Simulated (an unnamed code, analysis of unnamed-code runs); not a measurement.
**The substitutional impurity C_As in AlAs (F-43m) at charge 0**

One charge state (0) of a substitutional impurity in AlAs (F-43m), run in a cell of 64 host atoms with 1 As taken out and 1 C put in.

Calculated with the unnamed code; plane-wave PAW DFT, PBE; relaxation and single points of a defect supercell.

## 1. Starting point

The cell holds 64 atoms: 32 Al, 31 As and 1 C. Its edges and angles: a = 11.456 Å, b = 11.456 Å, c = 11.456 Å, α = 90.0°, β = 90.0°, γ = 90.0°. It derives from AlAs (space group F-43m). Nearest the centre at fractional (0.375, 0.375, 0.375): C8 at 0.00 Å, Al12 at 2.48 Å, Al19 at 2.48 Å, Al34 at 2.48 Å, Al57 at 2.48 Å, As7 at 4.05 Å, As6 at 4.05 Å, As5 at 4.05 Å.

Known beforehand: the electronic dielectric constant, 9.50, and the static one, 11.56, from a response run on this crystal (DFPT, PBE) at that run's own cell.

The cell's shortest repeat is 11.5 Å.

The run is spin-polarised, with the moment locked to 1 μB.

## 2. Geometry, PBE

Random displacements of about 0.05 Å break the site symmetry at the start, so that the relaxation can reach a distorted minimum if there is one. Forces are taken at the zone centre alone. The electron count is odd, so at least one spin is unpaired; this run locks the moment at 1 μB.

File q0_M1.relax_smeared/input.yaml:

```yaml
crystal:
  lattice:
    - [11.45576723, 0.0, 0.0]
    - [0.0, 0.0, -11.45576723]
    - [0.0, 11.45576723, 0.0]
  atoms:
    - { symbol: Al, position: [0.0, 0.0, 0.0] }
    - { symbol: Al, position: [0.0, 0.25, 0.25] }
    - { symbol: Al, position: [0.25, 0.0, 0.25] }
    - { symbol: Al, position: [0.25, 0.25, 0.0] }
    - { symbol: As, position: [0.125, 0.125, 0.375] }
    - { symbol: As, position: [0.125, 0.375, 0.125] }
    - { symbol: As, position: [0.375, 0.125, 0.125] }
    - { symbol: C, position: [0.375, 0.375, 0.375] }
    - { symbol: Al, position: [0.0, 0.0, 0.5] }
    - { symbol: Al, position: [0.0, 0.25, 0.75] }
    - { symbol: Al, position: [0.25, 0.0, 0.75] }
    - { symbol: Al, position: [0.25, 0.25, 0.5] }
    - { symbol: As, position: [0.125, 0.125, 0.875] }
    - { symbol: As, position: [0.125, 0.375, 0.625] }
    - { symbol: As, position: [0.375, 0.125, 0.625] }
    - { symbol: As, position: [0.375, 0.375, 0.875] }
    - { symbol: Al, position: [0.0, 0.5, 0.0] }
    - { symbol: Al, position: [0.0, 0.75, 0.25] }
    - { symbol: Al, position: [0.25, 0.5, 0.25] }
    - { symbol: Al, position: [0.25, 0.75, 0.0] }
    - { symbol: As, position: [0.125, 0.625, 0.375] }
    - { symbol: As, position: [0.125, 0.875, 0.125] }
    - { symbol: As, position: [0.375, 0.625, 0.125] }
    - { symbol: As, position: [0.375, 0.875, 0.375] }
    - { symbol: Al, position: [0.0, 0.5, 0.5] }
    - { symbol: Al, position: [0.0, 0.75, 0.75] }
    - { symbol: Al, position: [0.25, 0.5, 0.75] }
    - { symbol: Al, position: [0.25, 0.75, 0.5] }
    - { symbol: As, position: [0.125, 0.625, 0.875] }
    - { symbol: As, position: [0.125, 0.875, 0.625] }
    - { symbol: As, position: [0.375, 0.625, 0.625] }
    - { symbol: As, position: [0.375, 0.875, 0.875] }
    - { symbol: Al, position: [0.5, 0.0, 0.0] }
    - { symbol: Al, position: [0.5, 0.25, 0.25] }
    - { symbol: Al, position: [0.75, 0.0, 0.25] }
    - { symbol: Al, position: [0.75, 0.25, 0.0] }
    - { symbol: As, position: [0.625, 0.125, 0.375] }
    - { symbol: As, position: [0.625, 0.375, 0.125] }
    - { symbol: As, position: [0.875, 0.125, 0.125] }
    - { symbol: As, position: [0.875, 0.375, 0.375] }
    - { symbol: Al, position: [0.5, 0.0, 0.5] }
    - { symbol: Al, position: [0.5, 0.25, 0.75] }
    - { symbol: Al, position: [0.75, 0.0, 0.75] }
    - { symbol: Al, position: [0.75, 0.25, 0.5] }
    - { symbol: As, position: [0.625, 0.125, 0.875] }
    - { symbol: As, position: [0.625, 0.375, 0.625] }
    - { symbol: As, position: [0.875, 0.125, 0.625] }
    - { symbol: As, position: [0.875, 0.375, 0.875] }
    - { symbol: Al, position: [0.5, 0.5, 0.0] }
    - { symbol: Al, position: [0.5, 0.75, 0.25] }
    - { symbol: Al, position: [0.75, 0.5, 0.25] }
    - { symbol: Al, position: [0.75, 0.75, 0.0] }
    - { symbol: As, position: [0.625, 0.625, 0.375] }
    - { symbol: As, position: [0.625, 0.875, 0.125] }
    - { symbol: As, position: [0.875, 0.625, 0.125] }
    - { symbol: As, position: [0.875, 0.875, 0.375] }
    - { symbol: Al, position: [0.5, 0.5, 0.5] }
    - { symbol: Al, position: [0.5, 0.75, 0.75] }
    - { symbol: Al, position: [0.75, 0.5, 0.75] }
    - { symbol: Al, position: [0.75, 0.75, 0.5] }
    - { symbol: As, position: [0.625, 0.625, 0.875] }
    - { symbol: As, position: [0.625, 0.875, 0.625] }
    - { symbol: As, position: [0.875, 0.625, 0.625] }
    - { symbol: As, position: [0.875, 0.875, 0.875] }
  host:
    repeats: [2, 2, 2]
    atoms:
      - { symbol: Al, position: [0.0, 0.0, 0.0] }
      - { symbol: Al, position: [0.0, 0.5, 0.5] }
      # ... 6 more atoms of the perfect host
basis:
  ecutwfc: 420
  xc_grid: 2
hamiltonian:
  xc: pbe
kpoints:
  mp_grid: { grid: [1, 1, 1] }
magnetization:
  spin_polarized: true
  initial_magnetization: 1
  spin_locking: { lock_magnetization: hard }
scf:
  occupations: { method: fermi_dirac, width: 0.01 }
  max_iter: 60
output:
  forces: true
  charged_corrections:
    epsilon: 9.5
    static_epsilon: 11.56
    defect_position: [0.375, 0.375, 0.375]
relax:
  f_tol: 0.01
  max_steps: 80
  random_displacement: { amplitude: 0.05, seed: 2225 }
checkpoint:
  write: "../q0_M1.relax_smeared.run"
  compress: false
  write_wavefunctions: true
  write_every: 100000
```

On the command line:

```sh
$ dft run input.yaml --threads 8 --pin off --max-ram 14131MiB --backend cpu --events-out ev --progress --plain --runs-dir out
```

Numbers of over 12 decimals in the logs are rounded to 6 here.

The program printed:

```text
[... repeated set-up lines and file paths are left out, and long positions are rounded to six places ...]
Engine: dft, aarch64-unknown-linux-gnu
Pseudopotentials: kind: paw
Pseudopotential: Al, paw, valence charge 3, recommended cutoff 420 eV (normal), Al.paw
Pseudopotential: As, paw, valence charge 15, recommended cutoff 420 eV (normal), As.paw
Pseudopotential: C, paw, valence charge 4, recommended cutoff 420 eV (normal), C.paw
Functional definition: PBE
  parameter kappa = 0.804
  parameter beta = 0.066725
  exchange = pbe_x(kappa = kappa, mu = beta*pi^2/3)
  correlation = pbe_c(beta = beta)
Crystal: 64 atoms, lattice volume = 1503.393 Å³
Basis set: ecut = 420 eV, 29423 PW (Γ), exchange–correlation on 160×160×160 points (8 copies of the dense FFT grid, shifted against one another)
Bands: 347, of which v1, the nominal top of the filled ones, is band 283 counted from 1 (282 counted from 0)
Symmetry: 1 space group operations
k-points: 1
Non-local potential: Al, projectors of the file, l = 0: 2, l = 1: 2, l = 2: 1
Non-local potential: As, projectors of the file, l = 0: 2, l = 1: 2, l = 2: 3, l = 3: 1
Non-local potential: C, projectors of the file, l = 0: 2, l = 1: 2, l = 2: 1
PAW form: soft (Blöchl's): semilocal exchange-correlation on the pseudo side does not see the compensation charge
PAW one-centre angular grid: Al, 110 points (default); XC on 64 Gauss nodes
PAW one-centre angular grid: As, 590 points (default); XC on 64 Gauss nodes
PAW one-centre angular grid: C, 110 points (default); XC on 64 Gauss nodes
Initial density: superposition of atomic densities (chi_scale 0.1, normalization cell, long waves kept (reshape's long-wave potential 0.18 eV rms))
Starting moments: Σ|m| = 1 μB on 64 of 64 sites
Initial wavefunctions: pseudopotential atomic-orbital guess
Functional: x = pbe(κ = 0.804, μ = 0.219515), c = pbe(β = 0.066725)
SCF iter   1: F=—  HF=-168020.585218 eV  |F-HF|=—  |Δ(HF+E_count)|=         —  Δρ=1.97e-2 (↑1.97e-2 ↓1.96e-2)  dr2=3.31e1  dr2_m=1.19e-1  M=1.000 μB ∫|m|=1.009 μB  β_m=0.30  ethr=3.10e-3  ⟨swp⟩=5.0  Hψ=2442  notcnv=0  defer=87
preconditioner: auto → Resta (q_TF=auto, 2.318 Å⁻¹)  ε∞=4.2  [insulator: Δε(μ)=0.069 eV  Ē_g=8.535 eV  σ=0.010 eV  W_gap=0.94  n_scr=304 (ndim 8)  ℏωp=15.3 eV  f_vac=0.000  D(μ)=6.01/eV (n_scr^D=18)  ε∞_Penn≈4.2]
spin=Collinear: Resta preconditioning applied to the charge; magnetization (m = ρ↑ − ρ↓) channel mixes plain (no charge-response kernel on spin).
SCF iter   2: F=—  HF=-168016.520753 eV  |F-HF|=—  |Δ(HF+E_count)|=    4.06e0  Δρ=1.45e-2 (↑1.45e-2 ↓1.44e-2)  dr2=1.68e1  dr2_m=5.52e-2  M=1.000 μB ∫|m|=1.018 μB  β_m=0.65  ethr=3.10e-3  ⟨swp⟩=2.0  Hψ=808  notcnv=0  defer=120
SCF iter   3: F=—  HF=-168012.978129 eV  |F-HF|=—  |Δ(HF+E_count)|=    3.54e0  Δρ=2.77e-3 (↑2.70e-3 ↓2.77e-3)  dr2=6.34e-1  dr2_m=1.18e-3  M=1.000 μB ∫|m|=1.113 μB  β_m=0.62  ethr=2.97e-3  ⟨swp⟩=2.0  Hψ=836  notcnv=0  defer=120
SCF iter   4: F=—  HF=-168012.901580 eV  |F-HF|=—  |Δ(HF+E_count)|=   7.65e-2  Δρ=1.50e-3 (↑1.37e-3 ↓1.50e-3)  dr2=1.71e-1  dr2_m=4.61e-4  M=1.000 μB ∫|m|=1.131 μB  β_m=0.69  ethr=1.12e-4  ⟨swp⟩=2.0  Hψ=1374  notcnv=0  defer=120
SCF iter   5: F=—  HF=-168012.958645 eV  |F-HF|=—  |Δ(HF+E_count)|=   5.71e-2  Δρ=9.95e-4 (↑7.99e-4 ↓9.95e-4)  dr2=1.18e-1  dr2_m=5.97e-4  M=1.000 μB ∫|m|=1.143 μB  β_m=0.61  ethr=3.03e-5  ⟨swp⟩=4.0  Hψ=780  notcnv=0  defer=120
SCF iter   6: F=—  HF=-168012.961805 eV  |F-HF|=—  |Δ(HF+E_count)|=   3.16e-3  Δρ=3.01e-4 (↑2.53e-4 ↓3.01e-4)  dr2=7.32e-3  dr2_m=6.09e-5  M=1.000 μB ∫|m|=1.146 μB  β_m=0.78  ethr=2.09e-5  ⟨swp⟩=2.5  Hψ=1003  notcnv=0  defer=120
SCF iter   7: F=—  HF=-168012.969246 eV  |F-HF|=—  |Δ(HF+E_count)|=   7.44e-3  Δρ=8.22e-5 (↑8.22e-5 ↓8.22e-5)  dr2=4.96e-4  dr2_m=3.56e-6  M=1.000 μB ∫|m|=1.148 μB  β_m=0.89  ethr=1.30e-6  ⟨swp⟩=2.0  Hψ=838  notcnv=0  defer=120
SCF iter   8: F=—  HF=-168012.970065 eV  |F-HF|=—  |Δ(HF+E_count)|=   8.19e-4  Δρ=2.19e-5 (↑1.30e-5 ↓2.19e-5)  dr2=2.13e-5  dr2_m=1.45e-6  M=1.000 μB ∫|m|=1.148 μB  β_m=0.90  ethr=8.78e-8  ⟨swp⟩=2.0  Hψ=836  notcnv=0  defer=120
SCF iter   9: F=—  HF=-168012.970081 eV  |F-HF|=—  |Δ(HF+E_count)|=   1.54e-5  Δρ=1.39e-5 (↑5.06e-6 ↓1.39e-5)  dr2=3.89e-6  dr2_m=8.25e-7  M=1.000 μB ∫|m|=1.148 μB  β_m=0.89  ethr=3.78e-9  ⟨swp⟩=2.0  Hψ=1138  notcnv=0  defer=120
SCF iter  10: F=—  HF=-168012.970083 eV  |F-HF|=—  |Δ(HF+E_count)|=   1.95e-6  Δρ=1.12e-5 (↑2.79e-6 ↓1.12e-5)  dr2=1.94e-6  dr2_m=5.63e-7  M=1.000 μB ∫|m|=1.148 μB  β_m=0.95  ethr=4.42e-10  ⟨swp⟩=4.0  Hψ=1931  notcnv=0
SCF iter  11: F=—  HF=-168012.970084 eV  |F-HF|=—  |Δ(HF+E_count)|=   1.71e-6  Δρ=7.97e-6 (↑2.23e-6 ↓7.97e-6)  dr2=1.21e-6  dr2_m=2.81e-7  M=1.000 μB ∫|m|=1.148 μB  β_m=0.97  ethr=3.43e-10  ⟨swp⟩=4.0  Hψ=1933  notcnv=0
SCF iter  12: F=—  HF=-168012.970086 eV  |F-HF|=—  |Δ(HF+E_count)|=   1.22e-6  Δρ=3.11e-6 (↑1.26e-6 ↓3.11e-6)  dr2=2.37e-7  dr2_m=4.06e-8  M=1.000 μB ∫|m|=1.148 μB  β_m=0.99  ethr=2.15e-10  ⟨swp⟩=4.0  Hψ=2023  notcnv=0
SCF iter  13: F=-168012.970086 eV  HF=-168012.970086 eV  |F-HF|=3.55e-9  |Δ(HF+E_count)|=   2.77e-7  Δρ=1.45e-6 (↑7.85e-7 ↓1.45e-6)  dr2=9.00e-8  dr2_m=7.42e-9  M=1.000 μB ∫|m|=1.148 μB  ethr=4.19e-11  ⟨swp⟩=3.5  Hψ=1466  notcnv=0
SCF 1 converged in 13 iterations: F = -168012.970086 eV  dr2 = 9.00e-8
  greatest PAW one-centre occupation: 0.999 electrons in one spin orbital (limit 2), on the As atom at site 6 (counted from 0), in its partial waves of l = 2
relax step   1: F+E_penalty+E_count = -168012.97008579 eV  Δ(F+E_penalty+E_count) = +0.000e0 eV  max|allowed force component| = 1.638e0 eV/Å  Δτ_max = 0.0000 Å  (13 SCF iters, dr2 threshold 2.50e-6 eV, accepted)
[... the SCF cycles and remarks between the steps are left out from here to the last step ...]
relax step   2: F+E_penalty+E_count = -168015.05972353 eV  Δ(F+E_penalty+E_count) = -2.090e0 eV  max|allowed force component| = 1.122e0 eV/Å  Δτ_max = 0.1953 Å  (7 SCF iters, dr2 threshold 1.00e-4 eV, accepted)
relax step   3: F+E_penalty+E_count = -168016.06125562 eV  Δ(F+E_penalty+E_count) = -1.002e0 eV  max|allowed force component| = 2.607e-1 eV/Å  Δτ_max = 0.1931 Å  (6 SCF iters, dr2 threshold 7.87e-5 eV, accepted)
relax step   4: F+E_penalty+E_count = -168016.15788875 eV  Δ(F+E_penalty+E_count) = -9.663e-2 eV  max|allowed force component| = 7.682e-2 eV/Å  Δτ_max = 0.0653 Å  (6 SCF iters, dr2 threshold 4.25e-6 eV, accepted)
relax step   5: F+E_penalty+E_count = -168016.16668173 eV  Δ(F+E_penalty+E_count) = -8.793e-3 eV  max|allowed force component| = 2.257e-2 eV/Å  Δτ_max = 0.0210 Å  (6 SCF iters, dr2 threshold 3.69e-7 eV, accepted)
relax step   6: F+E_penalty+E_count = -168016.16729549 eV  Δ(F+E_penalty+E_count) = -6.138e-4 eV  max|allowed force component| = 4.607e-3 eV/Å  Δτ_max = 0.0037 Å  (5 SCF iters, accepted)
relax step   7: F+E_penalty+E_count = -168016.16733037 eV  Δ(F+E_penalty+E_count) = -3.488e-5 eV  max|allowed force component| = 1.996e-3 eV/Å  Δτ_max = 0.0007 Å  (5 SCF iters, accepted)
relax step   8: F+E_penalty+E_count = -168016.16734632 eV  Δ(F+E_penalty+E_count) = -1.596e-5 eV  max|allowed force component| = 1.384e-3 eV/Å  Δτ_max = 0.0006 Å  (5 SCF iters, accepted)
SCF iter   1: F=—  HF=-168016.167349 eV  |F-HF|=—  |Δ(HF+E_count)|=         —  Δρ=1.05e-5 (↑3.42e-6 ↓1.05e-5)  dr2=2.69e-6  dr2_m=3.00e-7  M=1.000 μB ∫|m|=1.071 μB  β_m=0.30  ethr=3.49e-9  ⟨swp⟩=4.0  Hψ=1960  notcnv=0  defer=120
SCF iter   2: F=—  HF=-168016.167349 eV  |F-HF|=—  |Δ(HF+E_count)|=   1.04e-7  Δρ=7.77e-6 (↑2.56e-6 ↓7.77e-6)  dr2=1.45e-6  dr2_m=1.64e-7  M=1.000 μB ∫|m|=1.071 μB  β_m=0.65  ethr=4.77e-10  ⟨swp⟩=1.0  Hψ=800  notcnv=0  defer=120
iter 3 did not close the SCF: its close was put off for a magnetic moment that had not settled (scf_convergence_deferred on its scf_iter line)
SCF iter   3: F=-168016.167349 eV  HF=-168016.167349 eV  |F-HF|=1.75e-10  |Δ(HF+E_count)|=   3.96e-8  Δρ=5.22e-7 (↑4.36e-7 ↓5.22e-7)  dr2=9.18e-9  dr2_m=1.33e-9  M=1.000 μB ∫|m|=1.071 μB  β_m=0.69  ethr=1.77e-11  ⟨swp⟩=2.0  Hψ=2083  notcnv=0
iter 4 did not close the SCF: its close was put off for a magnetic moment that had not settled (scf_convergence_deferred on its scf_iter line)
SCF iter   4: F=-168016.167349 eV  HF=-168016.167349 eV  |F-HF|=1.46e-9  |Δ(HF+E_count)|=   3.49e-9  Δρ=3.31e-7 (↑1.99e-7 ↓3.31e-7)  dr2=2.02e-9  dr2_m=5.98e-10  M=1.000 μB ∫|m|=1.071 μB  β_m=0.79  ethr=1.62e-12  ⟨swp⟩=1.0  Hψ=1842  notcnv=0
SCF iter   5: F=-168016.167349 eV  HF=-168016.167349 eV  |F-HF|=5.82e-11  |Δ(HF+E_count)|=   2.27e-9  Δρ=1.88e-7 (↑6.88e-8 ↓1.88e-7)  dr2=7.18e-10  dr2_m=1.47e-10  M=1.000 μB ∫|m|=1.071 μB  ethr=1.00e-12  ⟨swp⟩=1.0  Hψ=1837  notcnv=0
SCF 9 converged in 5 iterations: F = -168016.167349 eV  dr2 = 7.18e-10
relax step   9: F+E_penalty+E_count = -168016.16734915 eV  Δ(F+E_penalty+E_count) = -2.834e-6 eV  max|allowed force component| = 9.318e-4 eV/Å  Δτ_max = 0.0002 Å  (5 SCF iters, accepted)
NSCF: frozen V_eff on 1 k-points
the band table was solved once a step of the walk had ended and its energy, with any forces and stress, was formed, with the checks that follow a solve (2860 applications of the Hamiltonian). They found nothing against the state; [...]
SCF converged after 5 iterations
Magnetization: 1.0000 μB (283.0000 up, 282.0000 down)
Absolute magnetization: 1.0656 μB (∫|ρ↑−ρ↓|, with the PAW one-centre terms)
Spin contamination: 0.0003 ħ² per cell (⟨S²⟩ above its minimum at these occupations)
Per-site moments (μB) at R_I (Å): [(0.00168911, 1.024915), (0.00211624, 1.021540), (0.00211707, 1.021540), [... 61 left out ...]
Free energy (F): -168016.167349 eV
Harris-Foulkes:  -168016.167349 eV  (|F-HF|=5.82e-11)
Internal energy: -168016.157751 eV  (E = F + TS)
E sigma→0 (E₀):  -168016.162550 eV
Entropy (-TS):   -0.009598 eV (-0.150 meV/atom)
Fermi energy:    5.943825 (↑ 6.619486, ↓ 5.941232) eV
--- Per-component energies (eV) ---
  E_band       = -8476.646347
  E_kinetic    = 4005.539287
  E_local      = -67020.918881  (includes V_loc(G=0)·N_el)
  E_nonlocal   = -20428.323018
  E_hartree    = 35675.540048
  E_xc         = -3758.723399
  E_vxc        = -3422.751531  (∫ρ·V_xc dr)
  E_paw        = -71963.105491  (= ΣΔE_a)
  E_vpaw       = 7038.727431  (= ΣTr[D̂ρ^β])
  E_aug_tail   = 0.000209  (compensation charges beyond the density's cutoff)
  E_ewald      = -44526.166508
  E_smearing   = -0.009598  (= −TS)
  E_closure    = -0.000000  (closes the sum)
  Σ components = -168016.167349   (vs F -168016.167349, Δ=0.00e0)
--- Forces (eV/Å), atoms counted from 1 ---
  atom   1  Al    -0.00014502     0.00007343    -0.00001592
  atom   2  Al    -0.00014124     0.00004752    -0.00010941
  [... 2 atoms left out ...]
  atom   5  As    -0.00001045    -0.00009711     0.00001898
  [... 2 atoms left out ...]
  atom   8  C      0.00024510    -0.00093209     0.00087990
  [... 3 atoms left out ...]
  atom  12  Al     0.00010930     0.00012055     0.00009010
  [... 1 atom left out ...]
  atom  14  As     0.00001994     0.00001066    -0.00000900
  atom  15  As    -0.00006025    -0.00013848     0.00004184
  [... 3 atoms left out ...]
  atom  19  Al     0.00004995     0.00008737    -0.00012309
  [... 3 atoms left out ...]
  atom  23  As     0.00005217     0.00017161     0.00006709
  [... 7 atoms left out ...]
  atom  31  As    -0.00005436    -0.00005633     0.00002867
  [... 2 atoms left out ...]
  atom  34  Al    -0.00070323     0.00042800    -0.00041668
  [... 22 atoms left out ...]
  atom  57  Al     0.00009674     0.00033039    -0.00053466
  [... 7 atoms left out ...]
  max |Σ_I F_I| component: 2.01e-5 eV/Å
--- Band table (eV) ---
  k-point 0 ↑: bands = ["-28.5449", "-28.5448", "-28.5448", "-28.5385", [... 339 left out ...] "11.3966", "11.4521", "11.4522", "11.4531"]
  k-point 0 ↓: bands = ["-28.5413", "-28.5413", "-28.5412", "-28.5352", [... 339 left out ...] "11.4006", "11.4617", "11.4617", "11.4654"]
--- Relaxed structure (9 steps of the walk, 9 accepted, 0 SCFs on fresh bases) ---
  F+E_penalty+E_count = -168016.16734915 eV   max|allowed force component| = 9.318e-4 eV/Å
  atoms:
    - { symbol: Al, position: [0.000645, 0.000543, 1.713959461087558e-5] }
    - { symbol: Al, position: [0.002747, 0.250584, 0.250065] }
    [... 2 atoms left out ...]
    - { symbol: As, position: [0.131190, 0.131087, 0.376377] }
    [... 2 atoms left out ...]
    - { symbol: C, position: [0.375116, 0.375020, 0.374497] }
    [... 3 atoms left out ...]
    - { symbol: Al, position: [0.272661, 0.272561, 0.477699] }
    [... 1 atom left out ...]
    - { symbol: As, position: [0.131239, 0.373130, 0.618120] }
    - { symbol: As, position: [0.373230, 0.131139, 0.618121] }
    [... 3 atoms left out ...]
    - { symbol: Al, position: [0.272663, 0.478222, 0.272033] }
    [... 3 atoms left out ...]
    - { symbol: As, position: [0.373229, 0.618644, 0.130611] }
    [... 7 atoms left out ...]
    - { symbol: As, position: [0.376641, 0.618707, 0.618183] }
    [... 2 atoms left out ...]
    - { symbol: Al, position: [0.478332, 0.272559, 0.272035] }
    [... 22 atoms left out ...]
    - { symbol: Al, position: [0.478172, 0.478066, 0.477547] }
    [... 7 atoms left out ...]
```

Elapsed: 3.2 min, on 8 threads of Arm Neoverse N1, shared host; peak memory 3.1 GiB; 24 min of CPU time.

Step by step:

| step | energy less that of the first step (eV) | largest force component (eV/Å) |
| --- | --- | --- |
| 1 | 0.0000 | 1.6384 |
| 2 | -2.0896 | 1.1222 |
| 3 | -3.0912 | 0.2607 |
| 4 | -3.1878 | 0.0768 |
| 5 | -3.1966 | 0.0226 |
| 6 | -3.1972 | 0.0046 |
| 7 | -3.1972 | 0.0020 |
| 8 | -3.1973 | 0.0014 |
| 9 | -3.1973 | 0.0009 |

The atoms that moved most (Å, from the sites as typed, ahead of the random displacement, the mean shift of all atoms taken out):

| atom | dx | dy | dz | length |
| --- | --- | --- | --- | --- |
| Al19 | 0.257 | 0.257 | 0.251 | 0.441 |
| Al12 | 0.257 | -0.251 | -0.257 | 0.441 |
| Al34 | -0.251 | 0.257 | -0.257 | 0.441 |
| Al57 | -0.253 | -0.253 | 0.253 | 0.438 |
| As53 | -0.074 | 0.016 | 0.074 | 0.106 |
| As46 | -0.074 | -0.074 | -0.016 | 0.106 |
| As31 | 0.016 | -0.074 | 0.074 | 0.106 |
| As21 | 0.069 | -0.023 | 0.075 | 0.104 |

The largest force component ends at 0.0009 eV/Å, within the tolerance of 0.01 eV/Å. The energy fell by 3.20 eV, counted from the randomly displaced start.

Neighbours of C8 at the end:

| atom | distance (Å) |
| --- | --- |
| Al12 | 2.038 |
| Al19 | 2.038 |
| Al34 | 2.038 |
| Al57 | 2.045 |
| As53 | 3.948 |
| As31 | 3.948 |
| As46 | 3.948 |
| As21 | 3.949 |
| As14 | 3.949 |
| As15 | 3.949 |
| As23 | 3.949 |
| As37 | 3.949 |
| As38 | 3.949 |
| As6 | 3.952 |
| As5 | 3.952 |
| As7 | 3.952 |

[end of part 1 of 2]

[Logs are printed without paths, hosts, clocks, repeated set-up lines and the standing remarks that a program may print on its own settings, such as how far it seeks lower states.]

[Hosts, paths, dates, database ids (printed as entryN), source tags and the programs' standing remarks are cut or masked in the printed files.]

[A defect's name tells the site on which it was built; relaxed atoms can leave that site.]

[For some hosts the program warned that the k-mesh of the response run may be too coarse for force constants and the static dielectric constant; such warnings are not shown here.]
